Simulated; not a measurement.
# Ga_Al in Al2O3 (R-3c), charge −1, part 2 of 2

One charge state (−1) of a substitutional impurity in Al2O3 (R-3c), run in a cell of 80 host atoms with 1 Al taken out and 1 Ga put in.

Plane-wave PAW DFT, PBEsol; relaxation and single points of a defect supercell at fixed charge in a uniform background.

So far: Set-up; Relaxing the atoms, PBEsol.

### Step 3. Single point

Level of this step: plane-wave PAW DFT, PBEsol; single point of a charged defect supercell on the structure relaxed with PBEsol; PAW set soft_1.

Defect states can disperse in a cell of this size, so the energy is taken again at a 2×2×2 shifted mesh, on the relaxed structure. This run also reports how far each state near the gap is spread, and the spin density at the nuclei.

The sampling is now a 2×2×2 shifted mesh.

The input, qm1_M1.point/input.yaml:

```yaml
crystal:
  checkpoint: "../qm1_M1.relax.run"
  host: checkpoint
total_charge: -1
basis:
  ecutwfc: 420
  xc_grid: 2
hamiltonian:
  xc: pbesol
  pseudopotentials: { kind: paw, paw: { folder: soft_1 }, xc_functional: pbe }
kpoints:
  mp_grid: { grid: [2, 2, 2], shift: [0.5, 0.5, 0.5] }
magnetization:
  spin_polarized: true
  initial_magnetization: 1
  spin_locking: { lock_magnetization: hard }
scf:
  occupations: { method: fermi_dirac, width: 0.01 }
  max_iter: 60
output:
  forces: true
  eigenvalues: true
  charged_corrections:
    epsilon: [3.29, 3.29, 3.26]
    static_epsilon: [9.66, 9.66, 11.75]
    defect_position: [0.426023, 0.426023, 0.426023]
  eigenstates: { localisation: true }
  populations: true
  efg: {}
  band_densities: [{ bands: [v1, v1] }, { bands: [c1, c1] }]
  write_density: true
  write_potential: true
  volumetric_format: npy
checkpoint:
  read: "../qm1_M1.relax.run"
  write: "../qm1_M1.point.run"
  compress: false
  write_wavefunctions: false
  write_every: 100000
```

The run is started by

```sh
> dft run input.yaml --threads 4 --pin off --max-ram 7536MiB --backend cpu --events-out ev --progress --plain --runs-dir out
```

Numbers of over 12 decimals in the logs are rounded to 6 here.

Output:

```text
[...]
crystal.checkpoint: the structure is that of <dir>, a `relax` run, at its step 8: its result, under pbesol at a charge of -1 e; 80 atoms read, 0 with a starting moment; crystal.structure_sha256 for this input is
[...]
Crystal: 80 atoms, lattice volume = 684.717 Å³
Basis set: ecut = 420 eV, 13355 PW (Γ), exchange–correlation on 144×144×144 points (8 copies of the dense FFT grid, shifted against one another)
Bands: 278, of which v1, the nominal top of the filled ones, is band 198 counted from 1 (197 counted from 0)
Symmetry: 1 space group operations
[...]
k-points: 4 of 8 (time reversal used)
[...]
Starting moments: Σ|m| = 1 μB on 80 of 80 sites; this step starts from the density that it was given
[...]
SCF iter   8: F=-47033.014708 eV  HF=-47033.014708 eV  |F-HF|=1.67e-10  |Δ(HF+E_count)|=   1.01e-8  Δρ=4.78e-7 (↑4.78e-7 ↓4.22e-7)  dr2=3.73e-9  dr2_m=1.20e-10  M=1.000 μB ∫|m|=1.143 μB  ethr=2.30e-11  ⟨swp⟩=7.0  Hψ=10030  notcnv=0
SCF 1 converged in 8 iterations: F = -47033.014708 eV  dr2 = 3.73e-9
[...]
SCF converged after 8 iterations
Stability checked in part: among states of this total moment the steps that led to this state did not find it unstable. No probe was made; neither looks for a lower state of another moment (fixed_total_moment; see scf.lower_state_search)
Magnetization: 1.0000 μB (198.0000 up, 197.0000 down)
Absolute magnetization: 1.0451 μB (∫|ρ↑−ρ↓|, with the PAW one-centre terms)
[...]
Per-site moments (μB) at R_I (Å): [(-0.000269784, 0.781782), (0.162540, 0.812269), (0.000594438, 0.766996), [... 77 left out ...]
Free energy (F): -47033.014708 eV
[...]
Internal energy: -47033.014708 eV  (E = F + TS)
E sigma→0 (E₀):  -47033.014708 eV
Fermi energy:    13.479591 (↑ 13.898012, ↓ 10.641895) eV
[...]
--- Forces (eV/Å), atoms counted from 1 ---
  atom   1  Al     0.00103886     0.00038709     0.15154822
  atom   2  Ga    -0.00145309     0.00054616     0.06062342
  [... 15 atoms left out ...]
  atom  18  O      0.05327861    -0.15567398    -0.17629414
  [... 1 atom left out ...]
  atom  20  O     -0.21417424    -0.33516675     0.15495063
  [... 4 atoms left out ...]
  atom  25  O     -0.16154306     0.03250880    -0.17748434
  atom  26  O     -0.18448617     0.35267432     0.15621514
  [... 6 atoms left out ...]
  atom  33  Al     0.12727573     0.06923605     0.02642798
  [... 13 atoms left out ...]
  atom  47  O      0.10736136     0.12284954    -0.17637501
  [... 1 atom left out ...]
  atom  49  O      0.39874145    -0.01864644     0.15658040
  [... 3 atoms left out ...]
  atom  53  Al    -0.12461815     0.07822675     0.02447118
  [... 27 atoms left out ...]
  max |Σ_I F_I| component: 8.76e-6 eV/Å
--- PAW observables at the nuclei: V_zz in 10²¹ V/m², potentials from the cell's mean, atoms counted from 1 ---
  atom   1  Al V_zz =    +0.387561   η = 0.0010   by run symmetry: allowed
            electrostatic potential = -1231.773707 V   contact ρ = 10081.588263 e/Å³   contact ρ_s (e/Å³): all electrons +0.001130, valence +0.001184
  atom   2  Ga V_zz =    +4.930202   η = 0.0019   by run symmetry: allowed
[...]
atom  18  O  V_zz =    -3.913793   η = 0.6852   by run symmetry: allowed
[...]
atom  20  O  V_zz =    -3.169464   η = 0.6693   by run symmetry: allowed
[...]
atom  25  O  V_zz =    -3.913953   η = 0.6851   by run symmetry: allowed
[...]
atom  26  O  V_zz =    -3.168461   η = 0.6697   by run symmetry: allowed
[...]
atom  33  Al V_zz =    +0.580742   η = 0.5209   by run symmetry: allowed
[...]
atom  47  O  V_zz =    -3.912534   η = 0.6854   by run symmetry: allowed
[...]
atom  49  O  V_zz =    -3.169420   η = 0.6691   by run symmetry: allowed
[...]
atom  53  Al V_zz =    +0.580407   η = 0.5180   by run symmetry: allowed
[...]
F Makov-Payne    = n/a  (the rows are of the electrons' constant alone; dft place-levels tells what screens the charge)
[...]
--- Band table (eV; the first three rows and the last of 8) ---
[...]
[... further k-points left out ...]
--- Löwdin populations: 80 sites ---
  site symbol       q [e]    m [muB]
     0     Al      1.7655     0.0011
     1     Ga     12.2754     0.4444
  [... 15 atoms left out ...]
    17      O      6.7729     0.0344
  [... 1 atom left out ...]
    19      O      6.7546     0.0848
  [... 4 atoms left out ...]
    24      O      6.7729     0.0344
    25      O      6.7546     0.0848
  [... 6 atoms left out ...]
    32     Al      1.7536     0.0023
  [... 13 atoms left out ...]
    46      O      6.7729     0.0343
  [... 1 atom left out ...]
    48      O      6.7546     0.0847
  [... 3 atoms left out ...]
    52     Al      1.7537     0.0023
  [... 27 atoms left out ...]
  spilling = 0.007696 (of n_electrons = 395.000000)
--- Band densities, each state counted as filled ---
  window                                       electrons  max residual (eV)  cut levels
  bands: [v1, v1]                    1.000000 + 1.000000             4.3e-4           0
  bands: [c1, c1]                    1.000000 + 1.000000             4.1e-4           0
```

It took 2.1 min on 4 threads of Intel Xeon Platinum 8175M at 2.50GHz (Skylake/Cascade Lake), shared host; peak memory 4.1 GiB; 7.6 min of CPU time.

The column dr2 measures how far the density is from self-consistency, as an energy; F and HF (Harris–Foulkes) agree once it is small.

Under PBEsol at a 2×2×2 shifted mesh the largest force component on this structure is 0.40 eV/Å, so it isn't at rest in these settings.

States next to the filling edge at the first k-point, on the run's own zero (eigenstates.tsv). The participation number counts the atoms that a state is spread over, of 80; bands count from 0.

```
spin  band  energy (eV)  occupation  participation  largest share on  share
down   191        7.407        1.00           40.8                O6   0.05
down   192        7.499        1.00           16.6               O18   0.12
down   193        7.543        1.00           28.5               O18   0.06
down   194        7.560        1.00           43.5               O79   0.04
down   195        7.687        1.00           20.0               O47   0.11
down   196        7.764        1.00           15.7               O18   0.13
down   197       13.517        0.00           15.8               Ga2   0.21
down   198       14.517        0.00           22.0               Ga2   0.18
down   199       15.511        0.00           73.4               Ga2   0.04
down   200       16.395        0.00           44.1               Ga2   0.09
down   201       16.513        0.00           60.5               O58   0.03
  up   192        7.446        1.00           18.7               O18   0.11
  up   193        7.487        1.00           29.9               O18   0.07
  up   194        7.528        1.00           45.5               O79   0.04
  up   195        7.633        1.00           25.2               O47   0.09
  up   196        7.693        1.00           16.8               O18   0.12
  up   197       13.192        1.00            9.1               Ga2   0.29
  up   198       14.354        0.00           43.1               Ga2   0.11
  up   199       15.454        0.00           68.0               Ga2   0.05
  up   200       16.213        0.00           23.7               Ga2   0.17
  up   201       16.491        0.00           63.4               O58   0.02
  up   202       16.557        0.00           48.4               Ga2   0.07
```

Under PBEsol at the first k-point of a 2×2×2 shifted mesh, the highest filled state is spin up, spread over 9 of 80 atoms, and the lowest empty one, 0.33 eV above it, is spin down, spread over 16 of 80 atoms.

Valence electrons by atom (Löwdin), nearest atoms first, with the excess over far atoms of the same element, which can also hold differences between inequivalent host sites (the log counts sites from 0):

```
atom  distance from the centre (Å)  electrons  excess
 Ga2                          0.21     12.275       -
 O49                          2.05      6.755  -0.024
 O20                          2.05      6.755  -0.024
 O26                          2.05      6.755  -0.024
 O18                          2.08      6.773  -0.005
 O25                          2.08      6.773  -0.005
 O47                          2.08      6.773  -0.005
 Al1                          2.58      1.765   0.011
```

The largest moments in the atoms' spheres: Ga2 0.16, O20 0.08, O26 0.08, O49 0.08, O18 0.03, O25 0.03 μB.

Contact couplings A = (2/3) μ0 ge μB gN μN ρs / (2S h), for each element's most abundant magnetic isotope:

```
atom  isotope  distance from the centre (Å)  contact spin density (e/Å³)  A (MHz)
 Ga2     69Ga                          0.21                         50.0   7966.4
 O20      17O                          2.05                         1.93   -173.4
 O26      17O                          2.05                         1.93   -173.4
 O49      17O                          2.05                         1.93   -173.4
 O25      17O                          2.08                        0.794    -71.4
 O18      17O                          2.08                        0.794    -71.3
 O47      17O                          2.08                        0.794    -71.3
Al24     27Al                          3.52                        0.110     19.0
Al14     27Al                          3.51                        0.110     19.0
Al44     27Al                          3.52                        0.110     19.0
```

Spin density in the ac plane at fractional y = 0.426, through the centre, with atoms of Ga and O and Al within 0.45 Å of it.

Ten even steps from '0' (-0.32 e/Å³) to '9' (0.10 e/Å³), each cell a mean:
```
77777777777777777777777777777
77777777777777777777777777777
77777777777777777777777777777
77777777777777777777777777777
77777777777777777777777777777
77777777777777777777777777777
77777777777777777777777777777
77777777887777777777777777777
77777778997777777777777777777
77777777887777777777777777777
77777777778888877777777777777
77777777889999887777777777777
77777777789737988777777777777
77777777789810898777777777777
77777777778997998877777777777
77777777777889998877777777777
77777777777778888877777777777
77777777777777777777777777777
77777777777777887777777777777
77777777777777787777777777777
77777777777777777777777777777
77777777777777777777777777777
77777777777777777777777777777
77777777777777777777777777777
```
Columns run along a (10.3 Å), rows up along c (10.3 Å). Atoms in or near the plane, at fractional coordinates: Ga at (0.43, 0.43), O at (0.03, 0.22), O at (0.28, 0.13), Al at (0.42, 0.93), O at (0.03, 0.72), O at (0.26, 0.65), Al at (0.93, 0.43), O at (0.53, 0.21), O at (0.78, 0.12), Al at (0.93, 0.93), O at (0.53, 0.72), O at (0.78, 0.62).

Valence density in the ac plane at fractional y = 0.426, through the centre, with atoms of Ga and O and Al within 0.45 Å of it. It is the smooth field of the valence electrons, not physical close to the nuclei.

Ten steps, logarithmic in the rise over the least value, from '_' (0 e/Å³) to '@' (28 e/Å³), each cell a mean:
```
__________........______________________........__________
__________..::::::..____________________..::::....________
____________..::::::..__________________..::::::....______
______________..............______________....::........__
..__________..............::....____________..........::::
--::______..::::..____..::--==::..______........__....--==
++==::____::--==--::....::==++++--..____..----::..__..--++
++++--..__..--++++==::__..::==++==::..__::==++==--..__..--
::----..____::==++==::..____::----::..__..--++**==::..__..
__......______::----::..______........____..--====--..____
________________....::....__________________..::::::..____
__________________..::==--::____________________......____
__________..........--##@@##--..________........__________
__________..::::....::**@@@@**::..______..::::....________
__________....::::....::++##**::..______..::::::....______
____________..............::::::..________....::........__
..______________....__..........____________..........::::
--::________......____..::----::..______........__....--==
++==::____..::----::....::==++==--..____..----::..__..--==
++++--..__..--==++==::....--++++==::..__::==++==--..__..--
::----::____::==++++--..__..::====::..__..--++**==::..__..
__......____..::====--::______..::....____..--====--..____
________________..::::::..__________________..::::::..____
__________________......________________________......____
```
Columns run along a (10.3 Å), rows up along c (10.3 Å). Atoms in or near the plane, at fractional coordinates: Ga at (0.43, 0.43), O at (0.03, 0.22), O at (0.28, 0.13), Al at (0.42, 0.93), O at (0.03, 0.72), O at (0.26, 0.65), Al at (0.93, 0.43), O at (0.53, 0.21), O at (0.78, 0.12), Al at (0.93, 0.93), O at (0.53, 0.72), O at (0.78, 0.62).

Electrostatic potential energy in the ac plane at fractional y = 0.426, through the centre, with atoms of Ga and O and Al within 0.45 Å of it. With pseudopotentials it is smooth inside the atoms' cores, unlike the true potential.

Ten even steps from '0' (-23 eV) to '9' (14 eV), each cell a mean:
```
89999999865875689999998746865
58999988875798579999988856996
47999887886578558999877875687
46899876678755458998766788654
78899875557887778999864568877
58999986556885478999875457863
03899953567883016999976667870
00589950048998202789940168995
75788984017999865788961018999
99988898658999999888886217999
99999999977779999998898767899
99999999877887899999998754568
89999999977999789999998746865
58999988986999968999988865997
47999887888789977999887875587
46899876678877767999866788654
78899875457898888999865568877
58999987556887689999976557873
03899986667884027999976667871
10589971048897102789940168995
75688984005999844788961018999
99988898414899999888896227999
99999899876789999999998767899
99999999864457999999998754568
```
Columns run along a (10.3 Å; values clipped at the 3rd and 97th percentile), rows up along c (10.3 Å). Atoms in or near the plane, at fractional coordinates: Ga at (0.43, 0.43), O at (0.03, 0.22), O at (0.28, 0.13), Al at (0.42, 0.93), O at (0.03, 0.72), O at (0.26, 0.65), Al at (0.93, 0.43), O at (0.53, 0.21), O at (0.78, 0.12), Al at (0.93, 0.93), O at (0.53, 0.72), O at (0.78, 0.62).

### Step 4. Summary of results

```json
{
 "charge": "−1",
 "total moment": "1.00 μB, locked in the input",
 "energy gained in the first finished relaxation of this state as set up": "2.36 eV, from the randomly displaced start",
 "largest displacement from the ideal sites": "0.21 Å",
 "neighbours of Ga2": "O 1.97, O 1.97, O 1.97, O 2.23, O 2.23, O 2.23 Å",
 "move of Ga2 off its site": "0.21 Å",
 "highest filled state at the first k-point": "spin up, spread over 9 of 80 atoms",
 "lowest empty state at the first k-point": "0.33 eV above it, spin down, spread over 16 of 80 atoms"
}
```

**Reading.** At charge −1 the cell relaxes by 2.36 eV from its start (a figure that depends in part on that start) in its first finished relaxation; after the last one (PBEsol) atoms stand up to 0.21 Å from the ideal sites; at the first k-point the highest filled state is spread over 9 of 80 atoms and the lowest empty one lies 0.33 eV above it. place-levels (PBEsol) holds charge −1 at 1 μB, and puts (0/−1) at 6.38 eV above the valence top, with a gap of 6.04 eV. The energy fell by 2.359 eV from the randomly displaced start; against the sites as typed, Ga2 ends farthest off, by 0.21 Å, once the mean shift is taken out. Against a neutral run at the same places, place-levels reads the difference in charge as narrow (1.15 Å where it is widest against the cell, wide from 1.36 Å); the carrier so read can be that of either run. Keep in mind: PBEsol makes the gap too small and tends to spread out bound carriers; force components of up to 0.40 eV/Å remain in a run at the final settings.

[Logs are printed without paths, hosts, clocks, repeated set-up lines and the standing remarks that a program may print on its own settings, such as how far it seeks lower states.]

[Hosts, paths, dates, database ids (printed as entryN), source tags and the programs' standing remarks are cut or masked in the printed files.]

[A defect's name tells the site on which it was built; relaxed atoms can leave that site.]

[For some hosts the program warned that the k-mesh of the response run may be too coarse for force constants and the static dielectric constant; such warnings are not shown here.]
